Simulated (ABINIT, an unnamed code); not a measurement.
# BaHCl (P4/nmm): G0W0 with ABINIT, start to end, part 3 of 3

How does a plane-wave GW calculation on BaHCl (P4/nmm) run from the first input to the gap?

ABINIT 10.8.3; LDA and many-body steps on it, plane waves. Known limits of the many-body steps: not at the basis limit; no spin-orbit coupling; coarse k mesh.

So far. Step 3 (Bands along the symmetry lines): The gap is 3.002 eV, as in the run before at this level. Step 4 (Empty states on the mesh, 4×4×2 mesh, 424 bands): On this mesh the gap is 3.002 eV.

### Step 5. Screening, 4×4×2 mesh, 386 bands, screening to 217.7 eV

The RPA dielectric matrix is built and inverted for each q.

This step: RPA screening on LDA, plane waves, norm-conserving pseudopotentials.

Contents of run.abi:

```
acell 3*1.0 Angstrom
rprim 
  4.408000000000 0.000000000000 0.000000000000
  0.000000000000 4.408000000000 0.000000000000
  0.000000000000 0.000000000000 7.202000000000
ntypat 3
znucl 56 1 17
natom 6
typat 1 1 2 2 3 3
xred 
  0.000000000000 0.500000000000 0.215000000000
  0.500000000000 0.000000000000 0.785000000000
  0.000000000000 0.000000000000 0.000000000000
  0.500000000000 0.500000000000 0.000000000000
  0.000000000000 0.500000000000 0.650000000000
  0.500000000000 0.000000000000 0.350000000000
pp_dirpath "pseudos"
pseudos "Ba.upf, H.upf, Cl.upf"
ecut 31
ngkpt 4 4 2
nshiftk 1
shiftk 0 0 0
kptopt 1
chksymbreak 0
istwfk *1
occopt 1
irdwfk 1
optdriver 3
nband 386
ecuteps 8
inclvkb 2
awtr 1
symchi 1
indata_prefix "in"
outdata_prefix "out"
tmpdata_prefix "tmp"
```

On the command line:

```bash
> OMP_NUM_THREADS=1 mpirun -n 4 abinit run.abi > log
```

Numbers of over 12 decimals in the logs are rounded to 6 here.

Log:

```text
.Version 10.8.3 of ABINIT. v10.8.2 released Aug 2026.

 Symmetries : space group P4/n m m (#129); Bravais tP (primitive tetrag.)
[... echo of the input left out ...]
== DATASET  1 ==================================================================
-   mpi_nproc: 4, omp_nthreads: 1 (-1 if OMP is not activated)

--- !DatasetInfo
iteration_state: {dtset: 1, }
dimensions: {natom: 6, nkpt: 12, mband: 386, nsppol: 1, nspinor: 1, nspden: 1, mpw: 7826, }
cutoff_energies: {ecut:  31.0, pawecutdg:  -1.0, }
electrons: {nelect:   3.60000000E+01, charge:   0.00000000E+00, occopt:   1.00000000E+00, tsmear:   1.00000000E-02, }

 SCREENING: Calculation of the susceptibility and dielectric matrices

 Based on a program developped by R.W. Godby, V. Olevano, G. Onida, and L. Reining.
 Incorporated in ABINIT by V. Olevano, G.-M. Rignanese, and M. Torrent.
.Using double precision arithmetic ; gwpc =  8

[... cell and pseudopotentials left out ...]
--------------------------------------------------------------------------------

 ==== K-mesh for the wavefunctions ====
 Number of points in the irreducible wedge :    12
[... list of points left out ...]
 Together with 16 symmetry operations and time-reversal symmetry
 yields    32 points in the full Brillouin Zone.

 ==== Q-mesh for the screening function ====
 Number of points in the irreducible wedge :    12
[... list of points left out ...]
 Together with 16 symmetry operations and time-reversal symmetry
 yields    32 points in the full Brillouin Zone.

 setmesh: FFT mesh size selected  =    32x   32x   54
          total number of points  =        55296

 vcoul_init : cutoff-mode = AUXILIARY_FUNCTION
 q-points for optical limit:   1
     1)      0.000010    0.000020    0.000030

- screening: taking advantage of time-reversal symmetry
- Maximum band index for partially occupied states nbvw = 18
- Remaining bands to be divided among processors   nbcw = 368
- Number of bands treated by each node ~92

 Number of electrons calculated from density =   36.0000; Expected =   36.0000
 average of density, n =  0.038121
 r_s =    1.8432
 omega_plasma =   18.8339 [eV]

 calculating chi0 at frequencies [eV] :
  1    0.000000E+00    0.000000E+00
  2    0.000000E+00    1.883391E+01

--------------------------------------------------------------------------------
  q-point number  1        q = ( 0.000000, 0.000000, 0.000000) [r.l.u.]
--------------------------------------------------------------------------------
[... chi0 elements left out ...]
 For q-point:  0.000010 0.000020 0.000030
  dielectric constant =   3.5922
  dielectric constant without local fields =   4.1612

  Average fulfillment of the sum rule on Im[epsilon] for q-point    1 :     92.13  [%]
[... wings left out ...]
  q-point number  2        q = ( 0.250000, 0.000000, 0.000000) [r.l.u.]
--------------------------------------------------------------------------------
[... chi0 elements left out ...]
  Average fulfillment of the sum rule on Im[epsilon] for q-point    2 :     95.48  [%]

 [... 10 further q-points ...]
```

This step gave:

| Quantity | Value |
| --- | --- |
| ε∞ with local fields, on this mesh, along the program's q direction | 3.592 |
| the same without local fields | 4.161 |
| plasma frequency | 18.83 eV |
| plane waves in the screening matrix | 1017 |

Local fields lower ε∞ by 14 %. On a Γ-centred mesh this coarse the value itself is usually too large, while a short band sum pulls it down.

### Step 6. Self-energy, 4×4×2 mesh, 386 bands, screening to 217.7 eV

The self-energy is evaluated for the states that the input lists, and the levels follow from it, in one-shot runs by the linearised quasiparticle equation.

This step: G0W0 on LDA, plane waves, norm-conserving pseudopotentials.

run.abi: that of step 5 with these lines changed.

```diff
@@ -27,8 +27,17 @@
 irdwfk 1
-optdriver 3
+optdriver 4
 nband 386
+gwcalctyp 0
+ecutsigx 31
+symsigma 1
+nkptgw 2
+kptgw 
+  0.0000000000 0.0000000000 0.5000000000
+  0.0000000000 0.0000000000 0.0000000000
+bdgw 
+  17 20
+  17 20
 ecuteps 8
-inclvkb 2
-awtr 1
-symchi 1
+irdscr 1
+ppmodel 1
 indata_prefix "in"
```

Log:

```text
.Version 10.8.3 of ABINIT. v10.8.2 released Aug 2026.

 Symmetries : space group P4/n m m (#129); Bravais tP (primitive tetrag.)
[... echo of the input left out ...]
== DATASET  1 ==================================================================
-   mpi_nproc: 4, omp_nthreads: 1 (-1 if OMP is not activated)

--- !DatasetInfo
iteration_state: {dtset: 1, }
dimensions: {natom: 6, nkpt: 12, mband: 386, nsppol: 1, nspinor: 1, nspden: 1, mpw: 7826, }
cutoff_energies: {ecut:  31.0, pawecutdg:  -1.0, }
electrons: {nelect:   3.60000000E+01, charge:   0.00000000E+00, occopt:   1.00000000E+00, tsmear:   1.00000000E-02, }

 SIGMA: Calculation of the GW corrections

 Based on a program developped by R.W. Godby, V. Olevano, G. Onida, and L. Reining.
 Incorporated in ABINIT by V. Olevano, G.-M. Rignanese, and M. Torrent.
.Using double precision arithmetic ; gwpc =  8

[... cell and pseudopotentials left out ...]
--------------------------------------------------------------------------------

 ==== K-mesh for the wavefunctions ====
 Number of points in the irreducible wedge :    12
[... list of points left out ...]
 Together with 16 symmetry operations and time-reversal symmetry
 yields    32 points in the full Brillouin Zone.

 ==== Q-mesh for screening function ====
 Number of points in the irreducible wedge :    12
[... list of points left out ...]
 Together with 16 symmetry operations and time-reversal symmetry
 yields    32 points in the full Brillouin Zone.

 vcoul_init : cutoff-mode = AUXILIARY_FUNCTION
 q-points for optical limit:   1
     1)      0.000010    0.000020    0.000030
 setmesh: FFT mesh size selected  =    48x   48x   75
          total number of points  =       172800

 Number of electrons calculated from density =   36.0000; Expected =   36.0000
 average of density, n =  0.038121
 r_s =    1.8432
 omega_plasma =   18.8339 [eV]

 === KS Band Gaps ===
  >>>> For spin  1
   Minimum direct gap =   3.0017 [eV], located at k-point      :   0.0000  0.0000  0.5000
   Fundamental gap    =   3.0017 [eV], Top of valence bands at :   0.0000  0.0000  0.5000
                                       Bottom of conduction at :   0.0000  0.0000  0.5000
 SIGMA fundamental parameters:
 PLASMON POLE MODEL  1
 number of plane-waves for SigmaX                 7727
 number of plane-waves for SigmaC and W           1017
 number of plane-waves for wavefunctions          7727
 number of bands                                   386
 number of independent spin polarizations            1
 number of spinorial components                      1
 number of k-points in IBZ                          12
 number of q-points in IBZ                          12
 number of symmetry operations                      16
 number of k-points in BZ                           32
 number of q-points in BZ                           32
 number of frequencies for dSigma/dE                 9
 frequency step for dSigma/dE [eV]                0.25
 number of omega for Sigma on real axis              0
 max omega for Sigma on real axis  [eV]           0.00
 zcut for avoiding poles [eV]                     0.10

 EPSILON^-1 parameters (SCR file):
 dimension of the eps^-1 matrix on file           1017
 dimension of the eps^-1 matrix used              1017
 number of plane-waves for wavefunctions          7727
 number of bands                                   386
 number of q-points in IBZ                          12
 number of frequencies                               2
 number of real frequencies                          1
 number of imag frequencies                          1

 matrix elements of self-energy operator (all in [eV])

 Perturbative Calculation

--- !SelfEnergy_ee
iteration_state: {dtset: 1, }
kpoint     : [   0.000,    0.000,    0.500, ]
spin       : 1
KS_gap     :    3.002
QP_gap     :    5.276
Delta_QP_KS:    2.274
data: !SigmaeeData |
     Band     E0 <VxcDFT>   SigX SigC(E0)      Z dSigC/dE  Sig(E)    E-E0       E
       17   2.614 -10.240 -13.237   1.442   0.786  -0.272 -11.462  -1.222   1.392
       18   2.866 -12.342 -15.919   1.779   0.787  -0.270 -13.757  -1.416   1.450
       19   5.867  -8.712  -4.270  -3.418   0.838  -0.193  -7.854   0.858   6.726
       20   6.779  -8.989  -4.335  -3.652   0.835  -0.198  -8.152   0.836   7.615

--- !SelfEnergy_ee
iteration_state: {dtset: 1, }
kpoint     : [   0.000,    0.000,    0.000, ]
spin       : 1
KS_gap     :    3.905
QP_gap     :    6.013
Delta_QP_KS:    2.108
data: !SigmaeeData |
     Band     E0 <VxcDFT>   SigX SigC(E0)      Z dSigC/dE  Sig(E)    E-E0       E
       17   1.942 -10.572 -14.058   1.797   0.788  -0.269 -11.903  -1.330   0.612
       18   2.571 -10.173 -13.089   1.396   0.786  -0.272 -11.368  -1.195   1.377
       19   6.476  -9.161  -4.489  -3.574   0.832  -0.202  -8.247   0.913   7.390
       20   7.056  -9.871  -5.041  -3.758   0.828  -0.207  -8.983   0.888   7.944

== END DATASET(S) ==============================================================
================================================================================

 -outvars: echo values of variables after computation  --------
           etotal      0.0000000000E+00
            nband         386
             nkpt          12
          spgroup         129
 [... the other variables as echoed above ...]

 Calculation completed.
```

Numbers from this step:

- G0W0 gap on the points computed: 5.276 eV
- starting gap on the mesh: 3.002 eV
- k of the valence top: 0, 0, 0.5
- k of the conduction bottom: 0, 0, 0.5
- Z at the valence top: 0.787
- Z at the conduction bottom: 0.838
- least direct G0W0 gap on the computed points: 5.276 eV

The gap on the mesh goes from 3.00 eV to 5.28 eV, a correction of +2.27 eV.

Limits: finite bands, cutoff and mesh; no spin-orbit coupling; coarse k mesh. v1 is the top filled band, c1 the lowest empty one. The levels before and after the correction (eV, zero at the valence-band top of each column):

```tsv
	conduction bottom	valence top
Kohn-Sham	3.00	0.00
G0W0	5.28	0.00
```

```tsv
	level	energy (eV)
Kohn-Sham	(0 0 0.5) v2	-0.252
Kohn-Sham	(0 0 0.5) v1	0.000
Kohn-Sham	(0 0 0.5) c1	3.002
Kohn-Sham	(0 0 0.5) c2	3.913
G0W0	(0 0 0.5) v2	-0.058
G0W0	(0 0 0.5) v1	0.000
G0W0	(0 0 0.5) c1	5.276
G0W0	(0 0 0.5) c2	6.165
```

### Step 8. Summary of results

```yaml
lda_gap: 3.00 eV, direct
g0w0_gap_on_the_mesh: 5.28 eV
gw_settings: 4×4×2 mesh, 386 bands, screening to 217.7 eV, Godby-Needs plasmon pole
known_limits: not at the basis limit; no spin-orbit coupling; coarse k mesh
```

G0W0 moves the gap on the mesh from 3.00 eV to 5.28 eV (+2.27 eV), with Z of 0.79 and 0.84 at the edges. Local fields lower the RPA ε∞ on this mesh from 4.16 to 3.59; a Γ-centred mesh this coarse tends to raise both, most where the direct gap is narrow, while a short band sum lowers them. Only 2 of the mesh's irreducible points were corrected, so a valley elsewhere could overtake. Bands and cutoff are finite, so the gap is not at the basis limit. The miss can reach some tenths of an eV and take either sign; the mesh is an error of its own. In the G0W0 run levels were corrected at 2 k points alone, so a gap called «on the mesh» is the least over those, and an edge elsewhere would be missed. The 4×4×2 mesh is coarse for this cell, which bears on the long-range parts of exchange and screening. The many-body steps are scalar-relativistic: spin-orbit coupling is not in them.

[Paths, hosts, dates, memory and timing lines, banners, echoed tables and standing remarks are left out of the program output.]

[Logs are printed without paths, hosts, clocks, repeated set-up lines and the standing remarks that a program may print on its own settings, such as how far it seeks lower states.]

[Runs of the session that timed out or met a known fault of the program may be left out.]

[Hosts, paths, dates, database ids (printed as entryN), source tags and the programs' standing remarks are cut or masked in the printed files.]

[G0W0 gaps are taken among the corrected bands and points alone; a level outside them can change the order at an edge.]

[Where the unnamed code stands beside ABINIT at settings called matched, ABINIT's density can come from a denser mesh and the files from another edition; pairs whose starting gaps differed by over 0.03 eV were left out, so agreement reads better than it is.]
